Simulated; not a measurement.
## GeF4 (model structure): what the settings do to the optical spectrum

How far do the settings move the optical read-outs of GeF4 (model structure)? The structure is a model built here, which may or may not match a known phase.

Calculated with an electronic-structure code; DFT, PBE, plane-wave PAW, default files, scalar-relativistic, independent-particle optical response without local fields.

Report form: the programs' logs are mostly left out.

## (1) Set-up

The cell holds 5 atoms: 1 Ge and 4 F. Cell: a = 3.861 Å, b = 5.461 Å, c = 30.967 Å, α = 90.0°, β = 90.0°, γ = 45.0°. All Sn replaced by Ge in a single layer of SnF4. Vacuum lies along c. The height across the vacuum is the one that the program set for its solve, not the one typed.

## (2) Relaxation

Spectra hang on bond lengths, so the cell is first brought to its minimum.

This step: DFT, PBE, plane-wave PAW, default files, scalar-relativistic, relaxation.

Contents of input.yaml:

```yaml
crystal:
  lattice:
    - [3.86129428, 0.0, 0.0]
    - [3.86129428, 3.86129428, 0.0]
    - [0.0, 0.0, 19.75882]
  atoms:
    - { symbol: Ge, position: [0.0, 0.0, 0.5] }
    - { symbol: F, position: [0.5, 0.5, 0.5] }
    - { symbol: F, position: [0.5, 0.0, 0.5] }
    - { symbol: F, position: [0.0, 0.0, 0.59068561] }
    - { symbol: F, position: [0.0, 0.0, 0.40931439] }
  periodic: [true, true, false]
kpoints:
  mp_grid: { grid: [10, 10, 1] }
scf:
  occupations: { method: fermi_dirac, width: 0.05 }
hamiltonian:
  xc: pbe
  pseudopotentials: { kind: paw }
output:
  forces: true
  stress: true
relax:
  f_tol: 0.02
  max_steps: 50
  cell: {}
```

Command:

```bash
$ dft run input.yaml --threads 4 --pin off --max-ram 8192MiB --backend cpu --events-out ev --progress --plain --runs-dir out
```

Elapsed: 15 s, on 4 threads of Intel Xeon Platinum 8375C at 2.90GHz (Ice Lake), shared host; peak memory 0.9 GiB.

With the open boundary the program solves in a cell lengthened to 31.0 Å along the normal; volumes below are of that cell.

Relaxation path:

| step | energy less that of the first step (eV) | largest force component (eV/Å) | volume (Å³) |
| --- | --- | --- | --- |
| 1 | 0.0000 | 1.8452 | 461.71 |
| 2 | -0.1205 | 0.9931 | 459.09 |
| 3 | -0.1587 | 0.2752 | 457.24 |
| 4 | -0.1610 | 0.0109 | 457.55 |
| 5* | -0.1582 | 0.0104 | 457.55 |

Relaxation steps marked * repeat the geometry before them on a plane-wave basis chosen anew for their cell, so energy and pressure can jump there.

Forces are held to the 16 operations that the run works with; a distortion that breaks them can't arise in this run.

| cell as run | before | after | change |
| --- | --- | --- | --- |
| a (Å) | 3.861 | 3.844 | -0.5 % |
| b (Å) | 5.461 | 5.436 | -0.5 % |

The atoms that moved most (Å, along periodic axes as changes of fractional coordinates times the final cell, across vacuum about the mean position):

| atom | dx | dy | dz | length |
| --- | --- | --- | --- | --- |
| F5 | 0.000 | 0.000 | 0.077 | 0.077 |
| F4 | 0.000 | 0.000 | -0.077 | 0.077 |

Final coordinates:

```xyz
5
Lattice="3.8439 0.0000 0.0000 3.8439 3.8439 0.0000 0.0000 0.0000 30.9674" Properties=species:S:1:pos:R:3
Ge    0.0000    0.0000    9.8794
F     3.8439    1.9219    9.8794
F     1.9219    0.0000    9.8794
F     0.0000    0.0000   11.5938
F     0.0000    0.0000    8.1650
```

The relaxation ends with a largest force component of 0.010 eV/Å.

## (3) Spectrum

The spectrum is a sum over vertical transitions between filled and empty bands at the fixed density, so many empty bands are needed.

This step: DFT, PBE, plane-wave PAW, default files, scalar-relativistic, independent-particle optical response without local fields.

Contents of input.yaml:

```yaml
crystal:
  lattice:
    - [3.8438722143, 0.0, 0.0]
    - [3.8438722143, 3.8438722143, 0.0]
    - [0.0, 0.0, 18.43]
  atoms:
    - { symbol: Ge, position: [0.0, 0.0, 0.5] }
    - { symbol: F, position: [0.5, 0.5, 0.5] }
    - { symbol: F, position: [0.5, 0.0, 0.5] }
    - { symbol: F, position: [0.0, 0.0, 0.5930203843] }
    - { symbol: F, position: [0.0, 0.0, 0.4069796157] }
kpoints:
  mp_grid: { grid: [10, 10, 1] }
scf:
  occupations: { method: fixed }
hamiltonian:
  xc: pbe
  pseudopotentials: { kind: paw }
output:
  optics:
    e_range: [0, 15]
    de: 0.05
    sigma: 0.1
    nscf_kmesh: { grid: [14, 14, 1] }
    bands: { spectra_wanted_up_to: 15 }
```

It took 19 s on 4 threads; peak memory 1.2 GiB; 74 s of CPU time.

Read-outs, printed or worked out from the files:

- static polarisability along x: 0.4815 Å
- onset (0.5 % absorbance, or the direct gap if higher): 4.695 eV
- strongest absorbance peak: 11.48 eV
- peak absorbance: 6.449 %
- least direct gap on the mesh: 4.677 eV
- bands summed: 50
- spectra valid up to: 19.35 eV
- program's estimate of the k-sum error in Im epsilon: 0.08 %
- electrons in the f-sum: 9.413

The absorbance of the free sheet, E ∥ x or y has structure finer than the step of the table below, so its rows give means over 0.5 eV, whole bins alone (the curve runs from 0 to 15 eV). Peaks (eV: height): 8.20: 3.18, 10.75: 6.20, 11.50: 6.43, 12.25: 4.89, 13.50: 5.67.

Absorbance of the free sheet, E ∥ x or y against photon energy; means over each step:

photon energy (eV), absorbance of the free sheet, E ∥ x or y (%) and a bar:
```
      4.0       0.00 
      4.5       0.13 #
      5.0       0.77 ####
      5.5       0.68 ####
      6.0       1.29 #######
      6.5       1.57 ########
      7.0       1.58 ########
      7.5       1.29 #######
      8.0       1.87 ##########
      8.5       1.31 #######
      9.0       0.43 ##
      9.5       0.16 #
     10.0       2.25 ############
     10.5       5.19 ############################
     11.0       5.25 ############################
     11.5       5.62 ##############################
     12.0       4.18 ######################
     12.5       4.15 ######################
     13.0       4.09 ######################
     13.5       5.08 ###########################
     14.0       3.58 ###################
     14.5       3.32 ##################
```

## (4) Open boundary along the normal

A sheet's results per area should not hang on the cell's height; this step tests that.

Changes to input.yaml since step 3:

```diff
@@ -11,2 +11,3 @@
     - { symbol: F, position: [0.0, 0.0, 0.4069796157] }
+  periodic: [true, true, false]
 kpoints:
```

The job ended after 38 s (4 threads; peak memory 1.6 GiB).

Numbers from this step:

* onset (0.5 % absorbance, or the direct gap if higher): 4.696 eV
* strongest absorbance peak: 11.49 eV
* peak absorbance: 6.505 %
* bands summed: 58
* spectra valid up to: 18.57 eV
* electrons in the f-sum: 9.200

The absorbance of the free sheet has structure finer than the step of the table below, so its rows give means over 0.25 eV, whole bins alone (the curve runs from 0 to 15 eV). Peaks (eV: height): base run 8.200: 3.18, 10.750: 6.20, 11.500: 6.43, 12.250: 4.89, 13.500: 5.67; open boundary along the normal 8.200: 3.18, 10.750: 6.19, 11.500: 6.49, 13.300: 5.17.

The runs together. Absorbance of the free sheet against photon energy; means over each step:

| photon energy (eV) | base run (%) | open boundary along the normal (%) |
| --- | --- | --- |
| 4.25 | 0 | 0 |
| 4.50 | 0.0387 | 0.0387 |
| 4.75 | 0.612 | 0.612 |
| 5.00 | 0.775 | 0.776 |
| 5.25 | 0.723 | 0.723 |
| 5.50 | 0.680 | 0.680 |
| 5.75 | 0.741 | 0.740 |
| 6.00 | 1.40 | 1.40 |
| 6.25 | 1.52 | 1.52 |
| 6.50 | 1.55 | 1.55 |
| 6.75 | 1.73 | 1.73 |
| 7.00 | 1.58 | 1.58 |
| 7.25 | 1.36 | 1.36 |
| 7.50 | 1.28 | 1.28 |
| 7.75 | 1.24 | 1.24 |
| 8.00 | 1.63 | 1.63 |
| 8.25 | 2.56 | 2.56 |
| 8.50 | 1.17 | 1.17 |
| 8.75 | 0.685 | 0.685 |
| 9.00 | 0.422 | 0.422 |
| 9.25 | 0.260 | 0.260 |
| 9.50 | 0.153 | 0.154 |
| 9.75 | 0.135 | 0.135 |
| 10.00 | 2.26 | 2.26 |
| 10.25 | 4.45 | 4.46 |
| 10.50 | 5.13 | 5.14 |
| 10.75 | 5.89 | 5.89 |
| 11.00 | 5.06 | 5.04 |
| 11.25 | 5.21 | 5.18 |
| 11.50 | 6.06 | 6.11 |
| 11.75 | 4.60 | 4.71 |
| 12.00 | 3.86 | 3.96 |
| 12.25 | 4.71 | 4.41 |
| 12.50 | 4.09 | 3.96 |
| 12.75 | 3.83 | 3.80 |
| 13.00 | 3.98 | 4.37 |
| 13.25 | 4.60 | 4.93 |
| 13.50 | 5.37 | 4.77 |
| 13.75 | 4.56 | 4.37 |
| 14.00 | 3.45 | 3.73 |
| 14.25 | 3.06 | 3.52 |
| 14.50 | 3.29 | 3.11 |
| 14.75 | 3.62 | 3.27 |

The static polarisability hardly moves (0.4815 to 0.4815 Å), the least direct gap stays at 4.68 eV, the onset stays at 4.70 eV and the strongest peak stays at 11.5 eV, at 2.0 times the base run's time.

## (5) Coarser mesh, 8×8×1

The spectrum is a sum over the zone, so the mesh is the first thing to converge.

Changes to input.yaml since step 4:

```diff
@@ -11,3 +11,2 @@
     - { symbol: F, position: [0.0, 0.0, 0.4069796157] }
-  periodic: [true, true, false]
 kpoints:
@@ -24,3 +23,3 @@
     sigma: 0.1
-    nscf_kmesh: { grid: [14, 14, 1] }
+    nscf_kmesh: { grid: [8, 8, 1] }
     bands: { spectra_wanted_up_to: 15 }
```

The job ended after 12 s (4 threads; peak memory 0.98 GiB).

Numbers from this step:

```
static polarisability along x                         : 0.4817 Å
onset (0.5 % absorbance, or the direct gap if higher) : 4.695 eV
strongest absorbance peak                             : 11.48 eV
peak absorbance                                       : 6.452 %
bands summed                                          : 50
spectra valid up to                                   : 19.35 eV
program's estimate of the k-sum error in Im epsilon   : 0.1 %
electrons in the f-sum                                : 9.415
```

The absorbance of the free sheet has structure finer than the step of the table below, so its rows give means over 0.25 eV, whole bins alone (the curve runs from 0 to 15 eV). Peaks (eV: height): base run 8.200: 3.18, 10.750: 6.20, 11.500: 6.43, 12.250: 4.89, 13.500: 5.67; coarser mesh, 8×8×1 8.200: 3.18, 10.750: 6.20, 11.500: 6.43, 12.250: 4.89, 13.500: 5.67.

The runs together. The absorbance of the free sheet by photon energy; means over each step:

| photon energy (eV) | base run (%) | coarser mesh, 8×8×1 (%) |
| --- | --- | --- |
| 4.25 | 0 | 0 |
| 4.50 | 0.0387 | 0.0388 |
| 4.75 | 0.612 | 0.612 |
| 5.00 | 0.775 | 0.775 |
| 5.25 | 0.723 | 0.723 |
| 5.50 | 0.680 | 0.679 |
| 5.75 | 0.741 | 0.740 |
| 6.00 | 1.40 | 1.40 |
| 6.25 | 1.52 | 1.52 |
| 6.50 | 1.55 | 1.55 |
| 6.75 | 1.73 | 1.73 |
| 7.00 | 1.58 | 1.58 |
| 7.25 | 1.36 | 1.36 |
| 7.50 | 1.28 | 1.28 |
| 7.75 | 1.24 | 1.24 |
| 8.00 | 1.63 | 1.63 |
| 8.25 | 2.56 | 2.56 |
| 8.50 | 1.17 | 1.17 |
| 8.75 | 0.685 | 0.685 |
| 9.00 | 0.422 | 0.422 |
| 9.25 | 0.260 | 0.260 |
| 9.50 | 0.153 | 0.153 |
| 9.75 | 0.135 | 0.135 |
| 10.00 | 2.26 | 2.26 |
| 10.25 | 4.45 | 4.45 |
| 10.50 | 5.13 | 5.13 |
| 10.75 | 5.89 | 5.89 |
| 11.00 | 5.06 | 5.06 |
| 11.25 | 5.21 | 5.21 |
| 11.50 | 6.06 | 6.06 |
| 11.75 | 4.60 | 4.60 |
| 12.00 | 3.86 | 3.86 |
| 12.25 | 4.71 | 4.71 |
| 12.50 | 4.09 | 4.09 |
| 12.75 | 3.83 | 3.83 |
| 13.00 | 3.98 | 3.98 |
| 13.25 | 4.60 | 4.60 |
| 13.50 | 5.37 | 5.37 |
| 13.75 | 4.56 | 4.56 |
| 14.00 | 3.45 | 3.45 |
| 14.25 | 3.06 | 3.06 |
| 14.50 | 3.29 | 3.29 |
| 14.75 | 3.62 | 3.63 |

The static polarisability hardly moves (0.4815 to 0.4817 Å), the least direct gap stays at 4.68 eV, the onset stays at 4.70 eV and the strongest peak stays at 11.5 eV, in 60 % of the base run's time.

## (6) Cost and result

Times are for 4 threads of Intel Xeon Platinum 8375C at 2.90GHz (Ice Lake), shared host. The series side by side:

| no. | run | static polarisability along x (Å) | strongest absorbance peak (eV) | onset (0.5 % absorbance, or the direct gap if higher) (eV) | least direct gap on the mesh (eV) | time | memory (GiB) |
| --- | --- | --- | --- | --- | --- | --- | --- |
| 1 | spectrum | 0.4815 | 11.48 | 4.695 | 4.677 | 19 s | 1.2 |
| 2 | open boundary along the normal | 0.4815 | 11.49 | 4.696 | 4.677 | 38 s | 1.6 |
| 3 | coarser mesh, 8×8×1 | 0.4817 | 11.48 | 4.695 | 4.677 | 12 s | 0.98 |

## (7) Summary of results

```json
{
  "static polarisability along x": "0.481 Å",
  "onset (0.5 % absorbance, or the direct gap if higher)": "4.70 eV",
  "strongest absorbance peak": "11.5 eV",
  "peak absorbance": "6.45 %"
}
```

The static polarisability changes by under 1 % in “coarser mesh, 8×8×1” and “open boundary along the normal”. In the base run the highest peak of the absorbance is 6.4 % of normally incident light, at 11.48 eV (E ∥ x, up to 15 eV). Excitons and phonon-assisted transitions are missing, and so are local fields; PBE gaps are as a rule too small, which pulls the onset down and the polarisability up. In the base run ε includes the program's bounded estimate of what the bands above those summed add. In the base run the cell is 18.4 Å high, and the in-plane polarisability is (ε − 1) times that height over 4π; a run in another cell uses its own height.

[Logs are printed without paths, hosts, clocks, repeated set-up lines and the standing remarks that a program may print on its own settings, such as how far it seeks lower states.]

[Hosts, paths, dates, database ids (printed as entryN), source tags and the programs' standing remarks are cut or masked in the printed files.]
